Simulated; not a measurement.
## MnAs: which magnetic order is lowest

Does MnAs prefer parallel or opposed moments?

Calculated with an electronic-structure code; PBEsol; plane-wave spin-polarised DFT, collinear, default PAW files, self-consistent single point.

**Measured values to reproduce.**

“Tunable Second-Order Structural Transition in As-Deficient MnAs” (2024, arxiv:2408.07781) quotes from earlier work for MnAs, hexagonal NiAs-type (stoichiometric single crystal from earlier work, 0 K): moment (saturation moment per Mn at 0 K, earlier single crystal) 3.4 ± 0.03 μB [literature value quoted from ref. [15]; 0 K value is necessarily extrapolated].

This is a report of a sequence of runs, with most program output left out.

The database entry behind the starting cell differs from later determinations by our own check (0.1 to 0.3 % short, probably kX units), so it need not match the best structure at ambient conditions.

## 1. Set-up

It takes space group P6_3/mmc (No. 194, hexagonal). The conventional cell has a = 3.710 Å, b = 3.710 Å, c = 5.691 Å, α = 90.00°, β = 90.00°, γ = 120.00°. Mn has 6 As at 2.57 Å and 2 Mn at 2.85 Å nearest. As has 6 Mn at 2.57 Å nearest. Farther neighbours are not listed.

Coordinates:

```cif
data_structure
_symmetry_space_group_name_H-M 'P6_3/mmc'
_symmetry_Int_Tables_number 194
_cell_length_a 3.7100
_cell_length_b 3.7100
_cell_length_c 5.6910
_cell_angle_alpha 90.000
_cell_angle_beta 90.000
_cell_angle_gamma 120.000
_cell_volume 67.84
loop_
_atom_site_label
_atom_site_type_symbol
_atom_site_symmetry_multiplicity
_atom_site_Wyckoff_symbol
_atom_site_fract_x
_atom_site_fract_y
_atom_site_fract_z
_atom_site_occupancy
Mn1 Mn 2 a 0.00000 0.00000 0.00000 1
As1 As 2 c 0.33333 0.66667 0.25000 1
```

## 2. Order 1, typed as ferro ++

The density is converged from the given moments; the state reached depends on that start.

All moments start parallel, the simplest order.

input.yaml reads:

```yaml
crystal:
  lattice:
    - [3.71, 0.0, 0.0]
    - [-1.855, 3.212954248, 0.0]
    - [0.0, 0.0, 5.691]
  atoms:
    - { symbol: Mn, position: [0.0, 0.0, 0.0], spin: 3.5 }
    - { symbol: Mn, position: [0.0, 0.0, 0.5], spin: 3.5 }
    - { symbol: As, position: [0.3333333333, 0.6666666667, 0.25] }
    - { symbol: As, position: [0.6666666667, 0.3333333333, 0.75] }
magnetization:
  spin_polarized: true
kpoints:
  mp_grid: { grid: [12, 12, 8] }
hamiltonian:
  xc: pbesol
scf:
  occupations: { method: fermi_dirac, width: 0.1 }
  lower_state_search: "off"
checkpoint:
  write: ground.run
  compress: false
  write_wavefunctions: false
  write_every: 100000
```

The run is started by

```
$ dft run input.yaml --threads 2 --pin off --max-ram 5120MiB --backend cpu --events-out ev --progress --plain --runs-dir out
```

Run time: 12 s. Hardware: 2 threads of Arm Neoverse V2, shared host; peak memory 0.58 GiB; 24 s of CPU time.

Site moment by atom:

| atom | site moment (μB) |
| --- | --- |
| Mn1 | 3.10 |
| Mn2 | 3.10 |
| As3 | -0.12 |
| As4 | -0.12 |

The run ends ferromagnetic, with moments up to 3.10 μB.

## 3. Order 2, typed as antiferro +−

Now an order with opposed moments, at the same cutoff and smearing.

Changes to input.yaml since step 2:

```diff
@@ -7,3 +7,3 @@
     - { symbol: Mn, position: [0.0, 0.0, 0.0], spin: 3.5 }
-    - { symbol: Mn, position: [0.0, 0.0, 0.5], spin: 3.5 }
+    - { symbol: Mn, position: [0.0, 0.0, 0.5], spin: -3.5 }
     - { symbol: As, position: [0.3333333333, 0.6666666667, 0.25] }
```

The job ended after 21 s (2 threads; peak memory 0.71 GiB).

Site moment by atom:

| atom | site moment (μB) |
| --- | --- |
| Mn1 | 2.95 |
| Mn2 | -2.95 |
| As3 | 0.00 |
| As4 | 0.00 |

The run ends antiferromagnetic, with moments up to 2.95 μB, 30.5 meV an atom above the first run in free energy.

## 4. Order 3, typed as antiferro q=(0,1/2,0) +−+−

Wavevectors q are in fractions of the reciprocal vectors of the first cell as typed.

The cell is doubled to 8 atoms to hold this order.

input.yaml, the sections that differ from step 3:

```yaml
crystal:
  lattice:
    - [3.71, 0.0, 0.0]
    - [-3.71, 6.425908496, 0.0]
    - [0.0, 0.0, 5.691]
  atoms:
    - { symbol: Mn, position: [0.0, 0.0, 0.0], spin: 3.5 }
    - { symbol: Mn, position: [0.0, 0.5, 0.0], spin: -3.5 }
    - { symbol: Mn, position: [0.0, 0.0, 0.5], spin: 3.5 }
    - { symbol: Mn, position: [0.0, 0.5, 0.5], spin: -3.5 }
    - { symbol: As, position: [0.3333333333, 0.3333333334, 0.25] }
    - { symbol: As, position: [0.3333333333, 0.8333333333, 0.25] }
    - { symbol: As, position: [0.6666666667, 0.1666666666, 0.75] }
    - { symbol: As, position: [0.6666666667, 0.6666666666, 0.75] }
kpoints:
  mp_grid: { grid: [12, 6, 8] }
# magnetization, hamiltonian, scf, checkpoint: as in step 3
```

Wall time 1.7 min (2 threads); peak memory 1.7 GiB.

Site moment by atom:

| atom | site moment (μB) |
| --- | --- |
| Mn1 | 2.96 |
| Mn2 | -2.96 |
| Mn3 | 2.96 |
| Mn4 | -2.96 |
| As5 | 0.02 |
| As6 | -0.02 |
| As7 | -0.02 |
| As8 | 0.02 |

The run ends antiferromagnetic, with moments up to 2.96 μB, 33.3 meV an atom above the first run in free energy.

## 5. Run 4 (antiferro q=(0,1/2,1/2) +−+−)

A self-consistent run from these starting moments shows which magnetic state they lead to.

The cell is doubled to 8 atoms to hold this order.

This run holds the same structure in another cell (c 5.691 → 6.793 Å, α 90.0 → 56.9°, β 90.0 → 105.8°).

input.yaml, the sections that differ from step 4:

```yaml
crystal:
  lattice:
    - [3.71, 0.0, 0.0]
    - [-3.71, 6.425908496, 0.0]
    - [-1.855, 3.212954248, 5.691]
  atoms:
    - { symbol: Mn, position: [0.0, 0.0, 0.0], spin: 3.5 }
    - { symbol: Mn, position: [0.0, 0.5, 0.0], spin: -3.5 }
    - { symbol: Mn, position: [0.0, 0.75, 0.5], spin: 3.5 }
    - { symbol: Mn, position: [0.0, 0.25, 0.5], spin: -3.5 }
    - { symbol: As, position: [0.3333333333, 0.2083333333, 0.25] }
    - { symbol: As, position: [0.3333333333, 0.7083333333, 0.25] }
    - { symbol: As, position: [0.6666666667, 0.7916666666, 0.75] }
    - { symbol: As, position: [0.6666666667, 0.2916666666, 0.75] }
kpoints:
  mp_grid: { grid: [11, 11, 11] }
# magnetization, hamiltonian, scf, checkpoint: as in step 4
```

Elapsed: 2.2 min, on 2 threads; peak memory 2.4 GiB.

The run ends antiferromagnetic, with moments up to 3.02 μB, 45.6 meV an atom above the first run in free energy.

## 6. Run 5 (antiferro q=(0,1/2,0) +−−+)

This order needs a doubled cell of 8 atoms.

input.yaml, the sections that differ from step 5:

```yaml
crystal:
  lattice:
    - [3.71, 0.0, 0.0]
    - [-3.71, 6.425908496, 0.0]
    - [0.0, 0.0, 5.691]
  atoms:
    - { symbol: Mn, position: [0.0, 0.0, 0.0], spin: 3.5 }
    - { symbol: Mn, position: [0.0, 0.5, 0.0], spin: -3.5 }
    - { symbol: Mn, position: [0.0, 0.0, 0.5], spin: -3.5 }
    - { symbol: Mn, position: [0.0, 0.5, 0.5], spin: 3.5 }
    - { symbol: As, position: [0.3333333333, 0.3333333334, 0.25] }
    - { symbol: As, position: [0.3333333333, 0.8333333333, 0.25] }
    - { symbol: As, position: [0.6666666667, 0.1666666666, 0.75] }
    - { symbol: As, position: [0.6666666667, 0.6666666666, 0.75] }
kpoints:
  mp_grid: { grid: [12, 6, 8] }
# magnetization, hamiltonian, scf, checkpoint: as in step 5
```

Elapsed: 38 s, on 2 threads; peak memory 1.6 GiB.

The run ends antiferromagnetic, with moments up to 3.07 μB, 48.7 meV an atom above the first run in free energy.

## 7. Start 6: antiferro q=(0,0,1/2) +−+−

This order needs a doubled cell of 8 atoms.

This run holds the same structure in another cell (b 7.420 → 3.710 Å, c 5.691 → 11.382 Å).

input.yaml, the sections that differ from step 6:

```yaml
crystal:
  lattice:
    - [3.71, 0.0, 0.0]
    - [-1.855, 3.212954248, 0.0]
    - [0.0, 0.0, 11.382]
  atoms:
    - { symbol: Mn, position: [0.0, 0.0, 0.0], spin: 3.5 }
    - { symbol: Mn, position: [0.0, 0.0, 0.5], spin: -3.5 }
    - { symbol: Mn, position: [0.0, 0.0, 0.25], spin: 3.5 }
    - { symbol: Mn, position: [0.0, 0.0, 0.75], spin: -3.5 }
    - { symbol: As, position: [0.3333333333, 0.6666666667, 0.125] }
    - { symbol: As, position: [0.3333333333, 0.6666666667, 0.625] }
    - { symbol: As, position: [0.6666666667, 0.3333333333, 0.375] }
    - { symbol: As, position: [0.6666666667, 0.3333333333, 0.875] }
kpoints:
  mp_grid: { grid: [12, 12, 4] }
# magnetization, hamiltonian, scf, checkpoint: as in step 6
```

Wall time 29 s (2 threads); peak memory 0.9 GiB.

The run ends antiferromagnetic, with moments up to 3.02 μB, 7.77 meV an atom above the first run in free energy.

## 8. Energies of the orders

Lowest of the starts tried; no proof of the ground state. Ranking, by row:

| typed order | final state | order kept | energy over the lowest (meV an atom) | energy (meV a magnetic atom) | largest moment (μB) | net moment (μB a cell) | atoms |
| --- | --- | --- | --- | --- | --- | --- | --- |
| ferro ++ | ferromagnetic | yes | 0 | 0 | 3.097 | 6.174 | 4 |
| antiferro q=(0,0,1/2) +-+- | antiferromagnetic | yes | 7.767 | 15.53 | 3.021 | 0 | 8 |
| antiferro +- | antiferromagnetic | yes | 30.52 | 61.04 | 2.946 | 0 | 4 |
| antiferro q=(0,1/2,0) +-+- | antiferromagnetic | yes | 33.35 | 66.69 | 2.956 | 0 | 8 |
| antiferro q=(0,1/2,1/2) +-+- | antiferromagnetic | yes | 45.62 | 91.23 | 3.023 | 0 | 8 |
| antiferro q=(0,1/2,0) +--+ | antiferromagnetic | yes | 48.73 | 97.46 | 3.066 | 0 | 8 |

## 9. Do the couplings give these energies?

Couplings from a run on the lowest state (constrained moments), the nearest shells, then any above a tenth of the largest J:

| pair | distance (Å) | mean J (meV) | range within the shell (meV) |
| --- | --- | --- | --- |
| Mn–Mn | 2.85 | 28.5 | 0 |
| Mn–Mn | 3.71 | 6.61 | 0 |
| Mn–Mn | 4.68 | -1.62 | 0 |
| Mn–Mn | 5.69 | -4.58 | 0 |
| Mn–Mn | 6.43 | -0.882 | 0 |
| Mn–Mn | 6.79 | -0.706 | 0 |
| Mn–Mn | 7.03 | 1.39 | 0 |
| Mn–Mn | 7.42 | 0.776 | 0 |

With E = −Σ J e·e over ordered pairs, summed pair by pair out to 11.35 Å, the orders cost (meV a magnetic atom):

| typed order | self-consistent | from the couplings |
| --- | --- | --- |
| ferro ++ | 0.0 | 0.0 |
| antiferro q=(0,0,1/2) +-+- | 15.5 | 51.6 |
| antiferro +- | 61.0 | 99.9 |
| antiferro q=(0,1/2,0) +-+- | 66.7 | 55.0 |
| antiferro q=(0,1/2,1/2) +-+- | 91.2 | 87.3 |
| antiferro q=(0,1/2,0) +--+ | 97.5 | 152.4 |

## 10. What came out

```yaml
lowest_state_found: ferromagnetic (typed ferro ++)
largest_site_moment_in_that_state: 3.10 μB
net_moment_a_cell_in_that_state: 6.17 μB
next_state: antiferromagnetic, 15.5 meV a magnetic atom higher
```

Of the runs that finished, the ferromagnetic state from the start «ferro ++» lies lowest, with moments up to 3.10 μB, 16 meV a magnetic atom below the next, an antiferromagnetic state. The moments on Mn change by no more than 5 % between the orders, so they keep their size. The couplings rank the orders otherwise than the self-consistent runs; why was not tested.

Caveats: The k meshes of the cells are not all equivalent, which blurs small differences. Only free energies at a smearing of 0.1 eV are compared; with states at the Fermi level the differences shift at zero width. Only 6 distinct end states were reached, which is no proof of the ground state: further patterns and wavevectors are not in the ranking. Computed site moments are spin alone, and a bulk measurement is set against the net moment of the parallel state; measured ones hold the orbital part as well. The cell is a database entry; whether it is the phase that this substance takes at low temperature was not checked, so the results belong to this structure alone. The program's own search for lower states was off in the run that this rests on.

Calculation against experiment:

| quantity | measured | PBEsol |
| --- | --- | --- |
| moment (net of the parallel state, a Mn) (μB) | 3.4 | 3.09 (-9.2 %) |

Measured values from arxiv:2408.07781 (2024).

Verdict: The moment is off by -9.2 %. No cell relaxation is part of this session.

[Logs and program files are shortened in this print: banners, set-up blocks, solver, clock and traceback lines can be left out without a mark of their own.]

[Logs are printed without paths, hosts, clocks, repeated set-up lines and the standing remarks that a program may print on its own settings, such as how far it seeks lower states.]

[Hosts, paths, dates, database ids (printed as entryN), source tags and the programs' standing remarks are cut or masked in the printed files.]

[Where a cell is said to come from a database of computed structures, the database is the Materials Project.]
